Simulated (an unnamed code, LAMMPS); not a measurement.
# As in place of Si at several sites of amorphous 46SiO2-54Al2O3 (mol %) (114 atoms)

At which site of amorphous 46SiO2-54Al2O3 (mol %) (114 atoms) does As in place of Si cost least, and what about the site decides it?

Method: Kohn-Sham DFT, PBE, PAW (set soft_2), plane waves, in the unnamed code.

### 1. Set-up

The cell holds 114 atoms: 13 Si, 30 Al and 71 O. Cell: a = 11.246 Å, b = 11.246 Å, c = 11.246 Å, α = 90.0°, β = 90.0°, γ = 90.0°. 114 atoms (13 Si, 30 Al, 71 O) placed at random at 2.7 g/cm³, melted at 5000 K for 10 ps at fixed volume with the Morse and Coulomb pair potential with partial charges (Pedone, Malavasi, Menziani, Cormack and Segre, J. Phys. Chem. B 110, 11780 (2006)). Quenched from 5000 K to 300 K at 50 K/ps and fixed volume, held 5 ps, then minimised at fixed cell.

What the set-up can't give: The quench rate of 50 K/ps is many orders above laboratory rates, so the cell is likely richer in defects and strain than a real sample. The starting topology of bonds comes from the classical model, and needn't be the one that DFT or experiment would give. Only the Γ point is sampled, in a cell whose shortest periodic width is 11 Å.

### 2. Single point at the start

The forces at the start show how far the geometry lies from a minimum of this functional.

input.yaml reads:

```yaml
crystal:
  lattice:
    - [11.2458, 0.0, 0.0]
    - [0.0, 11.2458, 0.0]
    - [0.0, 0.0, 11.2458]
  atoms:
    - { symbol: Si, position: [0.047, 0.67156, 0.03868] }
    - { symbol: Si, position: [0.00276, 0.39444, 0.43636] }
    - { symbol: Si, position: [0.51589, 0.66714, 0.0357] }
    - { symbol: Si, position: [0.58822, 0.69374, 0.51999] }
    - { symbol: Si, position: [0.22699, 0.05467, 0.68545] }
    - { symbol: Si, position: [0.00919, 0.19687, 0.92316] }
    - { symbol: Si, position: [0.8048, 0.99827, 0.17471] }
    - { symbol: Si, position: [0.53474, 0.93669, 0.12204] }
    - { symbol: Si, position: [0.86455, 0.6357, 0.50857] }
    - { symbol: Si, position: [0.27491, 0.63406, 0.1732] }
    - { symbol: Si, position: [0.1842, 0.10186, 0.20026] }
    - { symbol: Si, position: [0.71185, 0.51456, 0.17759] }
    - { symbol: Si, position: [0.64979, 0.66896, 0.78378] }
    - { symbol: Al, position: [0.35446, 0.83726, 0.78143] }
    - { symbol: Al, position: [0.25082, 0.39024, 0.31118] }
    - { symbol: Al, position: [0.35428, 0.34087, 0.58046] }
    - { symbol: Al, position: [0.84608, 0.17514, 0.44321] }
    - { symbol: Al, position: [0.1894, 0.64919, 0.66898] }
    - { symbol: Al, position: [0.93623, 0.24034, 0.19406] }
    - { symbol: Al, position: [0.58591, 0.15672, 0.52793] }
    - { symbol: Al, position: [0.82031, 0.61188, 0.96448] }
    - { symbol: Al, position: [0.21315, 0.88912, 0.30939] }
    - { symbol: Al, position: [0.33222, 0.14716, 0.43473] }
    - { symbol: Al, position: [0.31548, 0.03172, 0.95872] }
    - { symbol: Al, position: [0.55416, 0.03523, 0.8686] }
    - { symbol: Al, position: [0.84154, 0.27535, 0.72092] }
    - { symbol: Al, position: [0.04802, 0.94432, 0.03782] }
    - { symbol: Al, position: [0.3957, 0.23806, 0.10654] }
    - { symbol: Al, position: [0.20761, 0.83657, 0.53821] }
    - { symbol: Al, position: [0.95565, 0.81429, 0.69268] }
    - { symbol: Al, position: [0.65992, 0.23772, 0.25604] }
    - { symbol: Al, position: [0.34194, 0.59898, 0.44036] }
    - { symbol: Al, position: [0.93168, 0.05131, 0.68752] }
    - { symbol: Al, position: [0.09943, 0.37189, 0.70673] }
    - { symbol: Al, position: [0.46766, 0.92643, 0.40763] }
    - { symbol: Al, position: [0.42698, 0.55604, 0.70684] }
    - { symbol: Al, position: [0.27534, 0.26478, 0.84455] }
    - { symbol: Al, position: [0.81222, 0.90385, 0.92271] }
    - { symbol: Al, position: [0.94561, 0.5511, 0.76796] }
    - { symbol: Al, position: [0.94886, 0.90934, 0.43222] }
    - { symbol: Al, position: [0.86577, 0.73124, 0.26192] }
    - { symbol: Al, position: [0.62036, 0.91408, 0.66869] }
    - { symbol: Al, position: [0.55309, 0.29957, 0.7466] }
    - { symbol: O, position: [0.69993, 0.31161, 0.7197] }
    - { symbol: O, position: [0.49396, 0.91381, 0.76668] }
    - { symbol: O, position: [0.55737, 0.63943, 0.66116] }
    - { symbol: O, position: [0.92105, 0.51062, 0.4735] }
    - { symbol: O, position: [0.11012, 0.53313, 0.71987] }
    - { symbol: O, position: [0.52198, 0.16953, 0.81661] }
    - { symbol: O, position: [0.47552, 0.01357, 0.008] }
    - { symbol: O, position: [0.91672, 0.05197, 0.39622] }
    - { symbol: O, position: [0.11025, 0.28031, 0.85562] }
    - { symbol: O, position: [0.75957, 0.58674, 0.81924] }
    - { symbol: O, position: [0.10778, 0.42535, 0.34906] }
    - { symbol: O, position: [0.49404, 0.26869, 0.59278] }
    - { symbol: O, position: [0.48633, 0.65044, 0.43709] }
    - { symbol: O, position: [0.27638, 0.12518, 0.57543] }
    - { symbol: O, position: [0.87165, 0.17834, 0.59773] }
    - { symbol: O, position: [0.83959, 0.88559, 0.2586] }
    - { symbol: O, position: [0.80728, 0.14436, 0.20489] }
    - { symbol: O, position: [0.2485, 0.75886, 0.23674] }
    - { symbol: O, position: [0.47833, 0.43259, 0.77015] }
    - { symbol: O, position: [0.9129, 0.73878, 0.41976] }
    - { symbol: O, position: [0.72257, 0.6533, 0.5104] }
    - { symbol: O, position: [0.52838, 0.21007, 0.18197] }
    - { symbol: O, position: [0.80418, 0.50747, 0.06801] }
    - { symbol: O, position: [0.29942, 0.89023, 0.91001] }
    - { symbol: O, position: [0.31629, 0.30652, 0.43192] }
    - { symbol: O, position: [0.60004, 0.57621, 0.10636] }
    - { symbol: O, position: [0.53656, 0.80285, 0.07222] }
    - { symbol: O, position: [0.76039, 0.61983, 0.26282] }
    - { symbol: O, position: [0.47344, 0.07778, 0.4458] }
    - { symbol: O, position: [0.30398, 0.54583, 0.29445] }
    - { symbol: O, position: [0.07722, 0.1855, 0.21414] }
    - { symbol: O, position: [0.66883, 0.97971, 0.14278] }
    - { symbol: O, position: [0.12398, 0.96414, 0.18167] }
    - { symbol: O, position: [0.32634, 0.87554, 0.4348] }
    - { symbol: O, position: [0.35599, 0.2786, 0.96588] }
    [... 30 atom lines left out ...]
    - { symbol: O, position: [0.06961, 0.80319, 0.99581] }
    - { symbol: O, position: [0.91654, 0.90578, 0.80777] }
    - { symbol: O, position: [0.78696, 0.75944, 0.97244] }
    - { symbol: O, position: [0.15993, 0.60336, 0.09176] }
    - { symbol: O, position: [0.68819, 0.19535, 0.41145] }
    - { symbol: O, position: [0.27908, 0.10435, 0.81308] }
kpoints:
  mp_grid: { grid: [1, 1, 1] }
hamiltonian:
  xc: pbe
scf:
  occupations: { method: fermi_dirac, width: 0.025 }
output:
  forces: true
```

Launch:

```sh
$ dft run input.yaml --threads 4 --pin off --max-ram 8192MiB --backend cpu --events-out ev --progress --plain --runs-dir out
```

Numbers of over 12 decimals in the logs are rounded to 6 here.

Output:

```text
Engine: dft, x86_64-unknown-linux-gnu
Pseudopotentials: kind: paw
Pseudopotential: Si, paw, valence charge 4, recommended cutoff 420 eV (normal), Si.paw
Pseudopotential: Al, paw, valence charge 3, recommended cutoff 420 eV (normal), Al.paw
Pseudopotential: O, paw, valence charge 6, recommended cutoff 420 eV (normal), O.paw
[... 5 lines on functional and potentials left out ...]
Crystal: 114 atoms, lattice volume = 1422.234 Å³
Basis set: ecut = 420 eV, 27825 PW (Γ), exchange–correlation on 160×160×160 points (8 copies of the dense FFT grid, shifted against one another)
Bands: 398, of which v1, the nominal top of the filled ones, is band 284 counted from 1 (283 counted from 0)
Symmetry: 1 space group operations
Space group: P1 (ITA 1), of the structure as read, at distance tolerance 1.1e-4 Å
k-points: 1
[... 7 lines on functional and potentials left out ...]
Initial density: superposition of atomic densities (neutral atoms: chi_scale 0, normalization atom), corrected by the library's trained network
Initial wavefunctions: pseudopotential atomic-orbital guess
Functional: x = pbe(κ = 0.804, μ = 0.219515), c = pbe(β = 0.066725)
SCF iter   1: F=—  HF=-64812.511967 eV  |F-HF|=—  |Δ(HF+E_count)|=         —  Δρ=2.46e-3  dr2=1.15e-1  ethr=1.77e-3  ⟨swp⟩=6.0  Hψ=1786  notcnv=0  defer=56
preconditioner: auto → Resta (q_TF=auto, 2.341 Å⁻¹)  ε∞=3.2  [insulator: Δε(μ)=3.214 eV  Ē_g=15.724 eV  σ=0.025 eV  W_gap=1.00  n_scr=304 (ndim 8)  ℏωp=23.5 eV  f_vac=0.118  D(μ)=0.00/eV (n_scr^D=0)  ε∞_Penn≈3.2]
SCF iter   2: F=—  HF=-64812.502572 eV  |F-HF|=—  |Δ(HF+E_count)|=   9.39e-3  Δρ=1.39e-3  dr2=2.88e-2  ethr=2.03e-5  ⟨swp⟩=2.0  Hψ=681  notcnv=0  defer=110
SCF iter   3: F=—  HF=-64812.503431 eV  |F-HF|=—  |Δ(HF+E_count)|=   8.58e-4  Δρ=5.84e-4  dr2=8.02e-3  ethr=5.07e-6  ⟨swp⟩=2.0  Hψ=512  notcnv=0  defer=41
automatic band count: iteration 3 solves 329 bands in place of 398: the levels show a gap, and the empty bands left out lie too high to hold charge; the band table lists the bands solved (type scf.n_extra_bands for more)
SCF iter   4: F=—  HF=-64812.503250 eV  |F-HF|=—  |Δ(HF+E_count)|=   1.81e-4  Δρ=1.65e-4  dr2=5.18e-4  ethr=1.41e-6  ⟨swp⟩=2.0  Hψ=511  notcnv=0  defer=41
SCF iter   5: F=—  HF=-64812.503325 eV  |F-HF|=—  |Δ(HF+E_count)|=   7.50e-5  Δρ=9.52e-5  dr2=1.18e-4  ethr=9.12e-8  ⟨swp⟩=2.0  Hψ=523  notcnv=0  defer=41
SCF iter   6: F=—  HF=-64812.503356 eV  |F-HF|=—  |Δ(HF+E_count)|=   3.09e-5  Δρ=4.70e-5  dr2=2.79e-5  ethr=2.07e-8  ⟨swp⟩=2.0  Hψ=561  notcnv=0  defer=41
SCF iter   7: F=—  HF=-64812.501627 eV  |F-HF|=—  |Δ(HF+E_count)|=   1.73e-3  Δρ=1.35e-5  dr2=2.60e-6  ethr=4.92e-9  ⟨swp⟩=2.0  Hψ=572  notcnv=0  defer=41
SCF iter   8: F=—  HF=-64812.501629 eV  |F-HF|=—  |Δ(HF+E_count)|=   1.76e-6  Δρ=9.82e-6  dr2=1.11e-6  ethr=4.59e-10  ⟨swp⟩=2.0  Hψ=572  notcnv=0  defer=41
SCF iter   9: F=-64812.501628 eV  HF=-64812.501628 eV  |F-HF|=1.22e-9  |Δ(HF+E_count)|=   1.07e-7  Δρ=2.30e-6  dr2=6.79e-8  ethr=1.76e-11  ⟨swp⟩=3.0  Hψ=1296  notcnv=0
SCF 1 converged in 9 iterations: F = -64812.501628 eV  dr2 = 6.79e-8
  greatest PAW one-centre occupation: 0.865 electrons in one spin orbital (limit 2), on the O atom at site 73 (counted from 0), in its partial waves of l = 0
SCF converged after 9 iterations
Free energy (F): -64812.501628 eV
Harris-Foulkes:  -64812.501628 eV  (|F-HF|=1.22e-9)
Internal energy: -64812.501628 eV  (E = F + TS)
E sigma→0 (E₀):  -64812.501628 eV
Fermi energy:    5.818456 eV
--- Per-component energies (eV) ---
  E_band       = -1908.158201
  E_kinetic    = 14027.919583
  E_local      = -37100.427092  (includes V_loc(G=0)·N_el)
  E_nonlocal   = 4021.722060
  E_hartree    = 14076.216579
  E_xc         = -7219.293589
  E_vxc        = -8254.327765  (∫ρ·V_xc dr)
  E_paw        = -31979.685111  (= ΣΔE_a)
  E_vpaw       = -2755.649042  (= ΣTr[D̂ρ^β])
  E_aug_tail   = 0.180940  (compensation charges beyond the density's cutoff)
  E_ewald      = -20639.134999
  E_smearing   = -0.000000  (= −TS)
  E_closure    = -0.000000  (closes the sum)
  Σ components = -64812.501628   (vs F -64812.501628, Δ=0.00e0)
--- Forces (eV/Å), atoms counted from 1 ---
  atom   1  Si    -1.15191721     1.02799963     0.77515858
  atom   2  Si     0.71226262     0.36467524     1.31679433
  atom   3  Si     1.50815471     0.23754220     0.44514808
  atom   4  Si    -0.21900364     0.61111172     1.42530269
  atom   5  Si    -0.40687836    -0.51910911     0.18325117
  atom   6  Si     0.65505257    -0.60655308     0.57031778
  atom   7  Si     0.17062883    -0.63552541    -0.15143468
  atom   8  Si    -0.21246795    -0.74519570     0.10489536
  atom   9  Si     0.31809104    -0.14734165     0.53923102
  atom  10  Si    -0.40023894     1.43290961     0.47782392
  atom  11  Si    -0.28167021    -0.92187946    -0.51213448
  atom  12  Si     0.60447656     1.56678956    -1.16144592
  atom  13  Si    -0.30751413     1.18698833    -0.03909931
  atom  14  Al     0.58973189     0.53548727    -0.14769908
[...]
atom 113  O      0.18128416     0.38195717    -0.45551519
  atom 114  O      0.40077848     0.47594203     0.74534926
  max |Σ_I F_I| component: 1.26e-4 eV/Å
```

Run time: 27 s. Hardware: 4 threads of Intel Xeon at 2.50GHz (Skylake/Cascade Lake), shared host; peak memory 1.9 GiB; 87 s of CPU time.

Reading the cycles: dr2 is the Hartree energy of the density residual (eV), the measure of convergence; HF is the Harris–Foulkes estimate of the energy, which meets the free energy F at convergence.

The r.m.s. force at the start is 0.61 eV/Å.

### 3. Relaxation

With the cell held, the atoms are moved downhill towards a nearby minimum.

input.yaml reads:

```yaml
crystal:
  lattice:
    - [11.2458, 0.0, 0.0]
    - [0.0, 11.2458, 0.0]
    - [0.0, 0.0, 11.2458]
  atoms:
    [... the 114 atom lines of step 2 ...]
kpoints:
  mp_grid: { grid: [1, 1, 1] }
hamiltonian:
  xc: pbe
scf:
  occupations: { method: fermi_dirac, width: 0.025 }
output:
  forces: true
relax:
  f_tol: 0.05
  max_steps: 150
```

Output:

```text
[...]
Crystal: 114 atoms, lattice volume = 1422.234 Å³
Basis set: ecut = 420 eV, 27825 PW (Γ), exchange–correlation on 160×160×160 points (8 copies of the dense FFT grid, shifted against one another)
Bands: 398, of which v1, the nominal top of the filled ones, is band 284 counted from 1 (283 counted from 0)
Symmetry: 1 space group operations
[...]
k-points: 1
[...]
SCF iter   1: F=—  HF=-64812.511967 eV  |F-HF|=—  |Δ(HF+E_count)|=         —  Δρ=2.46e-3  dr2=1.15e-1  ethr=1.77e-3  ⟨swp⟩=6.0  Hψ=1786  notcnv=0  defer=56
[...]
SCF iter   6: F=-64812.501615 eV  HF=-64812.501626 eV  |F-HF|=1.11e-5  |Δ(HF+E_count)|=   1.94e-5  Δρ=4.65e-5  dr2=2.77e-5  ethr=1.10e-8  ⟨swp⟩=2.0  Hψ=1247  notcnv=0
SCF 1 converged in 6 iterations: F = -64812.501615 eV  dr2 = 2.77e-5
[...]
relax step   1: F+E_penalty+E_count = -64812.50161482 eV  Δ(F+E_penalty+E_count) = +0.000e0 eV  max|allowed force component| = 1.893e0 eV/Å  Δτ_max = 0.0000 Å  (6 SCF iters, dr2 threshold 6.25e-5 eV, accepted)
[...]
relax step   2: F+E_penalty+E_count = -64813.98667631 eV  Δ(F+E_penalty+E_count) = -1.485e0 eV  max|allowed force component| = 1.299e0 eV/Å  Δτ_max = 0.0614 Å  (5 SCF iters, dr2 threshold 1.00e-4 eV, accepted)
[...]
relax step   3: F+E_penalty+E_count = -64815.25784880 eV  Δ(F+E_penalty+E_count) = -1.271e0 eV  max|allowed force component| = 4.898e-1 eV/Å  Δτ_max = 0.1114 Å  (6 SCF iters, dr2 threshold 1.00e-4 eV, accepted)
relax step   4: F+E_penalty+E_count = -64815.62567883 eV  Δ(F+E_penalty+E_count) = -3.678e-1 eV  max|allowed force component| = 5.375e-1 eV/Å  Δτ_max = 0.2000 Å  (7 SCF iters, dr2 threshold 3.41e-5 eV, accepted)
relax step   5: F+E_penalty+E_count = -64815.72710025 eV  Δ(F+E_penalty+E_count) = -1.014e-1 eV  max|allowed force component| = 5.230e-1 eV/Å  Δτ_max = 0.0700 Å  (6 SCF iters, dr2 threshold 4.11e-5 eV, accepted)
relax step   6: F+E_penalty+E_count = -64815.98546231 eV  Δ(F+E_penalty+E_count) = -2.584e-1 eV  max|allowed force component| = 4.131e-1 eV/Å  Δτ_max = 0.2000 Å  (6 SCF iters, dr2 threshold 1.00e-4 eV, accepted)
relax step   7: F+E_penalty+E_count = -64816.11229168 eV  Δ(F+E_penalty+E_count) = -1.268e-1 eV  max|allowed force component| = 1.128e0 eV/Å  Δτ_max = 0.1704 Å  (6 SCF iters, dr2 threshold 1.00e-4 eV, accepted)
relax step   8: F+E_penalty+E_count = -64816.35297109 eV  Δ(F+E_penalty+E_count) = -2.407e-1 eV  max|allowed force component| = 3.222e-1 eV/Å  Δτ_max = 0.2000 Å  (7 SCF iters, dr2 threshold 1.00e-4 eV, accepted)
relax step   9: F+E_penalty+E_count = -64816.46369521 eV  Δ(F+E_penalty+E_count) = -1.107e-1 eV  max|allowed force component| = 3.484e-1 eV/Å  Δτ_max = 0.2000 Å  (7 SCF iters, dr2 threshold 8.47e-6 eV, accepted)
relax step  10: F+E_penalty+E_count = -64816.43211942 eV  Δ(F+E_penalty+E_count) = +3.158e-2 eV  max|allowed force component| = 7.275e-1 eV/Å  Δτ_max = 0.1135 Å  (6 SCF iters, dr2 threshold 9.90e-6 eV, rejected (line search))
relax step  11: F+E_penalty+E_count = -64816.49671938 eV  Δ(F+E_penalty+E_count) = -3.302e-2 eV  max|allowed force component| = 9.297e-2 eV/Å  Δτ_max = 0.0568 Å  (9 SCF iters, accepted)
relax step  12: F+E_penalty+E_count = -64816.51730336 eV  Δ(F+E_penalty+E_count) = -2.058e-2 eV  max|allowed force component| = 6.649e-2 eV/Å  Δτ_max = 0.1000 Å  (9 SCF iters, accepted)
relax step  13: F+E_penalty+E_count = -64816.52092578 eV  Δ(F+E_penalty+E_count) = -3.622e-3 eV  max|allowed force component| = 2.705e-1 eV/Å  Δτ_max = 0.1500 Å  (9 SCF iters, accepted)
relax step  14: F+E_penalty+E_count = -64816.64142023 eV  Δ(F+E_penalty+E_count) = -1.205e-1 eV  max|allowed force component| = 6.316e-1 eV/Å  Δτ_max = 0.2000 Å  (7 SCF iters, dr2 threshold 3.74e-5 eV, accepted)
relax step  15: F+E_penalty+E_count = -64816.84981124 eV  Δ(F+E_penalty+E_count) = -2.084e-1 eV  max|allowed force component| = 4.417e-1 eV/Å  Δτ_max = 0.1977 Å  (6 SCF iters, dr2 threshold 1.00e-4 eV, accepted)
relax step  16: F+E_penalty+E_count = -64816.79903844 eV  Δ(F+E_penalty+E_count) = +5.077e-2 eV  max|allowed force component| = 4.851e-1 eV/Å  Δτ_max = 0.2000 Å  (6 SCF iters, dr2 threshold 9.54e-5 eV, rejected (line search))
relax step  17: F+E_penalty+E_count = -64816.95122545 eV  Δ(F+E_penalty+E_count) = -1.014e-1 eV  max|allowed force component| = 5.018e-2 eV/Å  Δτ_max = 0.1000 Å  (9 SCF iters, accepted)
relax step  18: F+E_penalty+E_count = -64816.95184241 eV  Δ(F+E_penalty+E_count) = -6.170e-4 eV  max|allowed force component| = 8.542e-2 eV/Å  Δτ_max = 0.1000 Å  (9 SCF iters, accepted)
relax step  19: F+E_penalty+E_count = -64816.95361122 eV  Δ(F+E_penalty+E_count) = -1.769e-3 eV  max|allowed force component| = 1.111e-1 eV/Å  Δτ_max = 0.0850 Å  (9 SCF iters, accepted)
relax step  20: F+E_penalty+E_count = -64816.95628740 eV  Δ(F+E_penalty+E_count) = -2.676e-3 eV  max|allowed force component| = 2.012e-2 eV/Å  Δτ_max = 0.0202 Å  (5 SCF iters, dr2 threshold 1.23e-5 eV, accepted)
[...]
relax step  21: F+E_penalty+E_count = -64816.95628961 eV  Δ(F+E_penalty+E_count) = -2.212e-6 eV  max|allowed force component| = 2.012e-2 eV/Å  Δτ_max = 0.0000 Å  (4 SCF iters, accepted)
SCF converged after 4 iterations
Free energy (F): -64816.956290 eV
[...]
Internal energy: -64816.956290 eV  (E = F + TS)
E sigma→0 (E₀):  -64816.956290 eV
Fermi energy:    5.711096 eV
[...]
--- Forces (eV/Å), atoms counted from 1 ---
  atom   1  Si     0.00824864     0.00399406     0.00308776
  atom   2  Si    -0.00098571     0.01255352    -0.00175479
  atom   3  Si     0.00339957    -0.01613688     0.00375731
  atom   4  Si     0.00313795    -0.00093210     0.00258480
  atom   5  Si    -0.00063516     0.00219311     0.00089297
  atom   6  Si    -0.00353214     0.00177244     0.00459705
  atom   7  Si     0.00647004    -0.00915242     0.00115826
  atom   8  Si     0.00135098    -0.00677086     0.00010967
  atom   9  Si    -0.00177334     0.00115726    -0.00623143
  atom  10  Si    -0.00903438     0.00048625     0.00045900
  atom  11  Si    -0.00625743    -0.00047761     0.00090636
  atom  12  Si     0.00871322     0.00853346     0.00609417
  atom  13  Si     0.00633761    -0.00039959     0.00202450
  atom  14  Al    -0.00176396     0.00598926     0.00161945
[...]
atom 113  O     -0.00073260    -0.00006405     0.00387403
  atom 114  O     -0.00006321     0.00208355     0.00443394
  max |Σ_I F_I| component: 1.62e-4 eV/Å
--- Relaxed structure (21 steps of the walk, 19 accepted, 0 SCFs on fresh bases) ---
  F+E_penalty+E_count = -64816.95628961 eV   max|allowed force component| = 2.012e-2 eV/Å
  atoms:
    - { symbol: Si, position: [0.058999, 0.677572, 0.031942] }
    - { symbol: Si, position: [-0.000494316, 0.387472, 0.434697] }
    - { symbol: Si, position: [0.524431, 0.660938, 0.047627] }
    - { symbol: Si, position: [0.581348, 0.694300, 0.511797] }
[...]
- { symbol: O, position: [0.283472, 0.105176, 0.825788] }
```

Wall time 10 min (4 threads); peak memory 1.9 GiB; 27 min of CPU time.

The relaxation converged after 21 steps, 4.45 eV below its start, with a largest force component of 0.020 eV/Å.

(Part 1 of 3 ends here.)

[Logs are printed without paths, hosts, clocks, repeated set-up lines and the standing remarks that a program may print on its own settings, such as how far it seeks lower states.]

[Hosts, paths, dates, database ids (printed as entryN), source tags and the programs' standing remarks are cut or masked in the printed files.]
